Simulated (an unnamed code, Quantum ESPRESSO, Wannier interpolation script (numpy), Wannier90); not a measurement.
# LiHg: spin Hall conductivity from Wannier functions

Aim: the intrinsic spin Hall conductivity of LiHg and its change with filling.

Method: PBE, plane waves, spinors with spin–orbit coupling; Wannier interpolation on the unnamed code's states.

The database entry behind the starting cell differs from later determinations by our own check (0.1 to 0.3 % short, probably kX units), so it need not match the best structure at ambient conditions.

**1. Starting point**

The structure is cubic, space group Pm-3m (No. 221). The conventional cell has a = 3.287 Å, b = 3.287 Å, c = 3.287 Å, α = 90.00°, β = 90.00°, γ = 90.00°. Nearest to Li lie 8 Hg at 2.85 Å. Nearest to Hg lie 8 Li at 2.85 Å. Farther neighbours are not listed.

The cell is taken from the Crystallography Open Database. 

**2. The state with spin–orbit coupling**

Without spin–orbit coupling the spin Hall conductivity of a non-magnetic crystal vanishes, so the run uses two-component states. It also sets the energy scale for the windows of the Wannier step. A path through the zone is solved too, as a test for the model.

The input, input.yaml:

```yaml
crystal:
  lattice:
    - [3.287, 0.0, 0.0]
    - [0.0, 3.287, 0.0]
    - [0.0, 0.0, 3.287]
  atoms:
    - { symbol: Li, position: [0.0, 0.0, 0.0] }
    - { symbol: Hg, position: [0.5, 0.5, 0.5] }
kpoints:
  mp_grid: { grid: [6, 6, 6] }
  band_path:
    path:
      - [0.0, 0.0, 0.0]
      - [0.0, 0.5, 0.0]
      - [0.5, 0.5, 0.0]
      - [0.0, 0.0, 0.0]
      - [0.5, 0.5, 0.5]
      - [0.0, 0.5, 0.0]
    npoints: 15
scf:
  occupations: { method: fermi_dirac, width: 0.05 }
  n_extra_bands: 15
  max_iter: 120
hamiltonian:
  xc: pbe
magnetization:
  noncollinear: true
  spin_orbit: true
output:
  write_bands: true
  eigenvalues: true
checkpoint:
  write: ck
```

On the command line:

```console
> dft run input.yaml --threads 2 --pin off --max-ram 6144MiB --backend cpu --events-out ev --progress --plain --runs-dir out
```

Numbers of over 12 decimals in the logs are rounded to 6 here.

Output:

```text
scf.n_extra_bands = 15 over 23 filled bands (N_el = 23.0): the run solves 38 bands
Engine: dft, aarch64-unknown-linux-gnu
Pseudopotentials: kind: paw_fr
Pseudopotential: Li, paw_fr, valence charge 3, recommended cutoff 420 eV (normal), Li.paw#standard-fr
Pseudopotential: Hg, paw_fr, valence charge 20, recommended cutoff 420 eV (normal), Hg.paw#standard-fr
Functional definition: PBE
  parameter kappa = 0.804
  parameter beta = 0.066725
  exchange = pbe_x(kappa = kappa, mu = beta*pi^2/3)
  correlation = pbe_c(beta = beta)
non-collinear run that drives no moment, with spin-orbit: no starting moment large enough to seed its density (crystal.atoms[].spin), no starting occupations that ask for one, no magnetisation constraint and no magnetic field, so the semilocal B_xc is pinned to zero
Crystal: 2 atoms, lattice volume = 35.514 Å³
Basis set: ecut = 420 eV, 739 PW (Γ)
Bands: 38, of which v1, the nominal top of the filled ones, is band 23 counted from 1 (22 counted from 0)
Symmetry: 48 space group operations + 48 with time reversal
Magnetic group: BNS 221.93 (UNI 1595), of the structure as read, at distance tolerance 3.3e-5 Å
k-points: 20 of 216
Projection manifold: j_resolved (fully-relativistic pseudo-atomic orbitals)
Non-local potential: Li, projectors of the file, l = 0: 3, l = 1: 4, l = 2: 2
Non-local potential: Hg, projectors of the file, l = 0: 3, l = 1: 4, l = 2: 4, l = 3: 2
PAW form: soft (Blöchl's): semilocal exchange-correlation on the pseudo side does not see the compensation charge
PAW one-centre angular grid: Li, 110 points (default); XC on 64 Gauss nodes
PAW one-centre angular grid: Hg, 590 points (default); XC on 64 Gauss nodes
Initial density: superposition of atomic densities (chi_scale 0.1, normalization cell, long waves kept (reshape's long-wave potential 0.00 eV rms))
Initial wavefunctions: pseudopotential atomic-orbital guess
Functional: x = pbe(κ = 0.804, μ = 0.219515), c = pbe(β = 0.066725)
SCF iter   1: F=—  HF=-14060.041439 eV  |F-HF|=—  |Δ(HF+E_count)|=         —  Δρ=4.86e-2  dr2=1.46e0  dr2_m=0.00e0 (ungated)  ethr=3.10e-3  |M|=0.00e0 ∫|m|=0.00e0 μB  |m|>n=0.0e0 m-floor=0.0e0 τ_xc=0.0e0  β_m=0.30  ⟨swp⟩=6.3  Hψ=1658  notcnv=0  defer=38
preconditioner: auto → none  [metal: Δε(μ)=0.100 eV  Ē_g=14.606 eV  σ=0.050 eV  W_gap=0.46  n_scr=6 (ndim 8)  ℏωp=22.5 eV  f_vac=0.000  D(μ)=1.36/eV (n_scr^D=6)  sad-step TF]
SCF iter   2: F=—  HF=-14059.800503 eV  |F-HF|=—  |Δ(HF+E_count)|=   2.41e-1  Δρ=3.33e-2  dr2=7.24e-1  dr2_m=0.00e0 (ungated)  ethr=3.10e-3  |M|=0.00e0 ∫|m|=0.00e0 μB  |m|>n=0.0e0 m-floor=0.0e0 τ_xc=0.0e0  β_m=0.61  ⟨swp⟩=1.9  Hψ=501  notcnv=0  defer=162
SCF iter   3: F=—  HF=-14059.531507 eV  |F-HF|=—  |Δ(HF+E_count)|=   2.69e-1  Δρ=4.87e-3  dr2=8.25e-3  dr2_m=0.00e0 (ungated)  ethr=3.10e-3  |M|=0.00e0 ∫|m|=0.00e0 μB  |m|>n=0.0e0 m-floor=0.0e0 τ_xc=0.0e0  β_m=0.74  ⟨swp⟩=2.2  Hψ=481  notcnv=0  defer=164
SCF iter   4: F=—  HF=-14059.532294 eV  |F-HF|=—  |Δ(HF+E_count)|=   7.87e-4  Δρ=1.46e-3  dr2=9.26e-4  dr2_m=0.00e0 (ungated)  ethr=3.59e-5  |M|=0.00e0 ∫|m|=0.00e0 μB  |m|>n=0.0e0 m-floor=0.0e0 τ_xc=0.0e0  β_m=0.75  ⟨swp⟩=2.7  Hψ=712  notcnv=0  defer=172
SCF iter   5: F=—  HF=-14059.532096 eV  |F-HF|=—  |Δ(HF+E_count)|=   1.98e-4  Δρ=1.08e-4  dr2=3.17e-6  dr2_m=0.00e0 (ungated)  ethr=4.03e-6  |M|=0.00e0 ∫|m|=0.00e0 μB  |m|>n=0.0e0 m-floor=0.0e0 τ_xc=0.0e0  β_m=0.87  ⟨swp⟩=2.0  Hψ=418  notcnv=0  defer=172
SCF iter   6: F=—  HF=-14059.532087 eV  |F-HF|=—  |Δ(HF+E_count)|=   9.90e-6  Δρ=1.76e-5  dr2=1.84e-7  dr2_m=0.00e0 (ungated)  ethr=1.38e-8  |M|=0.00e0 ∫|m|=0.00e0 μB  |m|>n=0.0e0 m-floor=0.0e0 τ_xc=0.0e0  β_m=0.85  ⟨swp⟩=2.0  Hψ=478  notcnv=0  defer=172
SCF iter   7: F=-14059.532086 eV  HF=-14059.532086 eV  |F-HF|=1.62e-9  |Δ(HF+E_count)|=   6.28e-8  Δρ=1.88e-6  dr2=2.30e-9  dr2_m=0.00e0 (ungated)  ethr=4.35e-10  |M|=0.00e0 ∫|m|=0.00e0 μB  |m|>n=0.0e0 m-floor=0.0e0 τ_xc=0.0e0  ⟨swp⟩=9.8  Hψ=1648  notcnv=0
SCF 1 converged in 7 iterations: F = -14059.532086 eV  dr2 = 2.30e-9
  greatest PAW one-centre occupation: 1.000 electrons in one spin orbital (limit 2), on the Hg atom at site 1 (counted from 0), in its partial waves of l = 0
NSCF: frozen V_eff on 76 k-points
SCF converged after 7 iterations
Magnetization: |M| = 0.0000 μB,  M = (+0.0000, +0.0000, +0.0000) μB
Absolute magnetization: 0.0000 μB (∫|m|)
  site 0: m = (+0.0000, +0.0000, +0.0000) μB, |m| = 0.0000 μB  (R = 1.17 Å)
  site 1: m = (+0.0000, +0.0000, +0.0000) μB, |m| = 0.0000 μB  (R = 1.17 Å)
Free energy (F): -14059.532086 eV
Harris-Foulkes:  -14059.532086 eV  (|F-HF|=1.62e-9)
Internal energy: -14059.522941 eV  (E = F + TS)
E sigma→0 (E₀):  -14059.527514 eV
Entropy (-TS):   -0.009145 eV (-4.573 meV/atom)
Fermi energy:    11.306092 eV
--- Per-component energies (eV) ---
  E_band       = -536.598078
  E_kinetic    = 627.206902
  E_local      = -2996.329137  (includes V_loc(G=0)·N_el)
  E_nonlocal   = 22.055489
  E_hartree    = 1267.609516
  E_xc         = -232.871356
  E_vxc        = -278.441108  (∫ρ·V_xc dr)
  E_paw        = -9994.556435  (= ΣΔE_a)
  E_vpaw       = -446.312998  (= ΣTr[D̂ρ^β])
  E_aug_tail   = 0.000820  (compensation charges beyond the density's cutoff)
  E_ewald      = -2752.638739
  E_smearing   = -0.009145  (= −TS)
  E_closure    = -0.000000  (closes the sum)
  Σ components = -14059.532086   (vs F -14059.532086, Δ=0.00e0)
--- Band table (eV; the first three rows and the last of 20) ---
  k-point 0: bands = [... 19 lower, 4.6917, 5.3007, 5.3007, 15.5785, 15.5785, 16.7201, 16.7201, 16.7201, ... 11 higher]
  k-point 1: bands = [... 19 lower, 4.6882, 5.2237, 5.2237, 14.0842, 14.0842, 16.6024, 16.6024, 17.3040, ... 11 higher]
  k-point 2: bands = [... 19 lower, 5.1171, 5.3439, 5.3439, 10.9096, 10.9096, 18.0750, 18.0750, 18.9091, ... 11 higher]
  k-point 19: bands = [... 19 lower, 5.3372, 12.3919, 12.3919, 12.5193, 12.5193, 14.1736, 14.1736, 14.1736, ... 11 higher]
```

Wall time 5.8 s (2 threads of Arm Neoverse V2, shared host); peak memory 0.37 GiB; 11 s of CPU time.

Read from the output:

- Fermi energy: 11.31 eV

The run, held to time reversal, converged; its Fermi energy lies at 11.31 eV on this program's zero.

**3. Wannier functions**

Hall sums need up to millions of k-points, far too many to solve directly. Wannier functions carry the Hamiltonian from a coarse mesh to any point. States in the frozen window are kept exactly on the mesh, and the wide outer window gives the s and p orbitals states to project on.

Trial orbitals: Li 2s, Li 2p, Hg 6s, Hg 6p and Hg 5d (26 spinor functions). The windows are counted from the Fermi energy of the run before: outer to 36.5 eV above it, frozen to 3.0 eV.

input.yaml, the sections that differ from step 2:

```yaml
kpoints:
  mp_grid: { grid: [6, 6, 6] }
checkpoint:
  read: ck
output:
  wannier:
    kmesh: [4, 4, 4]
    projections:
      - { species: Li, l: s, shell: 2 }
      - { species: Li, l: p, shell: 2 }
      - { species: Hg, l: s, shell: 6 }
      - { species: Hg, l: p, shell: 6 }
      - { species: Hg, l: d, shell: 5 }
    seedname: w
    disentanglement: { window: [2.61, 47.86], frozen_window: [2.61, 14.31] }
# crystal, scf, hamiltonian, magnetization: as in step 2
```

Output:

```text
Li: the file doesn't list 2p, so it is added from the neutral free atom; the dataset's partial waves leave at most 2.1e-5 of an orbital's norm unspanned inside its sphere
Hg: the file doesn't list 6p, so it is added from the neutral free atom; the dataset's partial waves leave at most 1.8e-3 of an orbital's norm unspanned inside its sphere
[...]
Crystal: 2 atoms, lattice volume = 35.514 Å³
Basis set: ecut = 420 eV, 739 PW (Γ)
Bands: 38, of which v1, the nominal top of the filled ones, is band 23 counted from 1 (22 counted from 0)
[... 1 set-up line left out ...]
[...]
k-points: 20 of 216
Projection manifold: j_resolved (fully-relativistic pseudo-atomic orbitals)
[...]
Stability of the state it starts from, as read at its close in the noncollinear treatment: not read negative (Ritz values of 1 − χ₀K, real part plus size of imaginary part, from 0.96 to 1.2, by its mixing steps under the symmetry group of the SCF that read it)
[...]
iter 1 solved again at ethr=7.04e-9 eV; its pass at ethr=3.10e-3 eV (dr2=1.62e-6 eV) is discarded
[...]
SCF iter   2: F=-14059.532086 eV  HF=-14059.532086 eV  |F-HF|=1.11e-10  |Δ(HF+E_count)|=   6.85e-7  Δρ=9.82e-7  dr2=3.61e-10  dr2_m=0.00e0 (ungated)  ethr=9.17e-12  |M|=0.00e0 ∫|m|=0.00e0 μB  |m|>n=0.0e0 m-floor=0.0e0 τ_xc=0.0e0  ⟨swp⟩=7.5  Hψ=1245  notcnv=0
SCF 1 converged in 2 iterations: F = -14059.532086 eV  dr2 = 3.61e-10
[...]
NSCF: frozen V_eff on 12 k-points
WARN: eigensolver did not converge (k=0): 2 band(s) unlocked after 20 sweeps at ethr=3.48e-12 eV (storage-precision floor; scheduled 1.00e-12 eV) (lowest unlocked band 36, counted from 0; max residual 1.02e-4 eV among the unlocked bands, 1.02e-4 eV over every band; other slots of this pass that fall short are told together in one closing line; warning suppressed until the next SCF loop or pass starts)
WARN: eigensolver did not converge in 3 slots of this pass, the one above among them; of largest residual over every band (k=11): 2 band(s) unlocked (lowest unlocked band 36, counted from 0; max residual 3.26e-2 eV among the unlocked bands, 3.26e-2 eV over every band); of lowest unlocked band (k=0): band 36
the Wannier pass solved 12 of the 64 points of its mesh, and has the states at the others by symmetry: states obtained by the crystal's operations at points that were solved too leave a residual of 6.66e-13 eV (read by the count's bands and the next), within 5.56e-6 eV
[...]
SCF converged after 2 iterations
Magnetization: |M| = 0.0000 μB,  M = (+0.0000, +0.0000, +0.0000) μB
Absolute magnetization: 0.0000 μB (∫|m|)
  site 0: m = (+0.0000, +0.0000, +0.0000) μB, |m| = 0.0000 μB  (R = 1.17 Å)
  site 1: m = (+0.0000, +0.0000, +0.0000) μB, |m| = 0.0000 μB  (R = 1.17 Å)
Free energy (F): -14059.532086 eV
[...]
Internal energy: -14059.522941 eV  (E = F + TS)
E sigma→0 (E₀):  -14059.527514 eV
Entropy (-TS):   -0.009145 eV (-4.573 meV/atom)
Fermi energy:    11.306085 eV
[...]
--- Band table (eV; the first three rows and the last of 20) ---
  k-point 0: bands = [... 19 lower, 4.6916, 5.3006, 5.3006, 15.5785, 15.5785, 16.7201, 16.7201, 16.7201, ... 11 higher]
  k-point 1: bands = [... 19 lower, 4.6881, 5.2237, 5.2237, 14.0842, 14.0842, 16.6024, 16.6024, 17.3040, ... 11 higher]
  k-point 2: bands = [... 19 lower, 5.1170, 5.3439, 5.3439, 10.9096, 10.9096, 18.0749, 18.0749, 18.9091, ... 11 higher]
  k-point 19: bands = [... 19 lower, 5.3371, 12.3919, 12.3919, 12.5193, 12.5193, 14.1736, 14.1736, 14.1736, ... 11 higher]
```

The job ended after 11 s (2 threads; peak memory 0.49 GiB).

The run warns that some states missed the solver's threshold; the test on the path below shows whether that reached the model.

The run wrote the overlaps, projections and energies for the next step.

**4. Berry-phase sums**

Now the model is summed over the zone. Several meshes show the convergence; the finer ones use the symmetry of the state to skip equivalent points.

A script picks the subspace from the projections, lowers the spread by a short descent, and takes spin and orbital operators from the orthonormalised projections. Pairs of states closer than 0.02 eV are damped in the spin and orbital sums (the key broadening serves the optics alone). Meshes are rounded to multiples of the Wannier mesh, and the results are averaged over the point group, which imposes its zeros and equalities. The tops of the windows are set anew from the energies on the Wannier mesh. 

The input, berry.in:

```
seed = w
model = projections
fermi_energy = 11.30609
temperature = 100
threads = 2
electrons = 13
meshes = 28 28 28  64 64 64  96 96 96
reduce_mesh = true
outer_window = 2.61 46.13
frozen_window = 2.61 14.31
subspace_iterations = 15
spread_steps = 150
start = atomic
broadening = 0.2
bands_file = bands.tsv
path = 0 0 0  0 0.5 0  0.5 0.5 0  0 0 0  0.5 0.5 0.5  0 0.5 0
check_window = 1.5
```

On the command line:

```console
> python berry.py berry.in
```

Output:

```text
Wannier interpolation of Berry-phase quantities

 bands 78, functions 26, k-points 64 (4 4 4), neighbours 6
 states in the outer window: 54 to 64; frozen: 12 to 18
 subspace: Omega_I = 20.2479 A^2 after 15 iterations; least singular value of the projections 8.70e-02; spread descent 29 steps; share on the trial orbitals 0.9837
 total spread 32.8787 A^2
   n      centre (A)                     spread (A^2)
   1    0.0000    0.0000    0.0000     1.5874
   2    0.0000    0.0000    0.0000     1.5874
   3    0.0000    0.0000    0.0000     1.3409
   4    0.0000    0.0000    0.0000     1.3409
   5    0.0000    0.0000    0.0000     1.3410
   6    0.0000    0.0000    0.0000     1.3410
[...]
sums are averaged over 96 operations of the point group (48 with time reversal)
 Fermi level of the model for 13 electrons at 100 K: 11.0584 eV (-248 meV from the typed one)

 bands on the path within 1.5 eV of the Fermi level: miss against the run's own, r.m.s. 110.4 meV, largest 276 meV (168 levels)
 model ready after 6 s

 anomalous Hall conductivity at the Fermi level (S/cm)
   mesh            T = 0: yz          zx          xy    |  T: yz          zx          xy       seconds   points summed
   28   28   28          0.0         0.0         0.0  |         0.0         0.0         0.0      11.2     21952
   64   64   64          0.0         0.0         0.0  |         0.0         0.0         0.0       5.5     10560
   96   96   96          0.0         0.0         0.0  |         0.0         0.0         0.0      14.8     29120
 mesh 28 28 28: spin Hall z:xy x:yz y:zx     330.9     330.9     330.9; orbital     -61.5     -61.5     -61.5; Nernst   0.000   0.000   0.000
 mesh 64 64 64: spin Hall z:xy x:yz y:zx     332.0     332.0     332.0; orbital     -61.4     -61.4     -61.4; Nernst   0.000   0.000   0.000
 mesh 96 96 96: spin Hall z:xy x:yz y:zx     332.9     332.9     332.9; orbital     -61.7     -61.7     -61.7; Nernst   0.000   0.000   0.000
 largest part removed by the averaging on the shifted mesh 28 28 28 (noise of model and mesh): ahc 0, shc 5, ohc 4

 at the Fermi level, T = 100 K: states below 13.000, density of states 0.640 /eV a cell
[...]
plasma energies xx yy zz (eV):    7.811    7.811    7.811
[...]
spin Hall conductivity ((hbar/e) S/cm); rows current, columns field
   x         0.0        0.0        0.0
             0.0        0.0      332.9
             0.0     -332.9        0.0
   y         0.0        0.0     -332.9
             0.0        0.0        0.0
           332.9        0.0        0.0
   z         0.0      332.9        0.0
          -332.9        0.0        0.0
             0.0        0.0        0.0
 orbital (atom-centred) Hall conductivity ((hbar/e) S/cm); rows current, columns field
   x         0.0        0.0        0.0
             0.0        0.0      -61.7
             0.0       61.7        0.0
   y         0.0        0.0       61.7
             0.0        0.0        0.0
           -61.7        0.0        0.0
   z         0.0      -61.7        0.0
            61.7        0.0        0.0
             0.0        0.0        0.0
[...]
done after 37 s
```

Wall time 38 s (2 threads); peak memory 0.23 GiB; 72 s of CPU time.

The model misses the run's bands near the Fermi energy by more than 50 meV r.m.s. or 400 meV, so its sums are not taken as properties.

This step gave:

| Quantity | Value |
| --- | --- |
| least singular value of the projections | 0.08698 |
| miss along the path near the Fermi energy, r.m.s. | 0.1104 eV |
| miss along the path near the Fermi energy, largest | 0.2759 eV |

**5. Outcome**

```json
{
  "Hall conductivities": "none obtained"
}
```

In words: No Hall value is taken from this chain: the model missed its limits, as told above.

[Logs and program files are shortened in this print: banners, set-up blocks, solver, clock and traceback lines can be left out without a mark of their own.]

[Logs are printed without paths, hosts, clocks, repeated set-up lines and the standing remarks that a program may print on its own settings, such as how far it seeks lower states.]

[Hosts, paths, dates, database ids (printed as entryN), source tags and the programs' standing remarks are cut or masked in the printed files.]

[Where a cell is said to come from a database of computed structures, the database is the Materials Project.]

[Lattice constants of own cells that a recipe calls measured were typed without a cited source.]

[This study's Quantum ESPRESSO runs used version 7.5.]
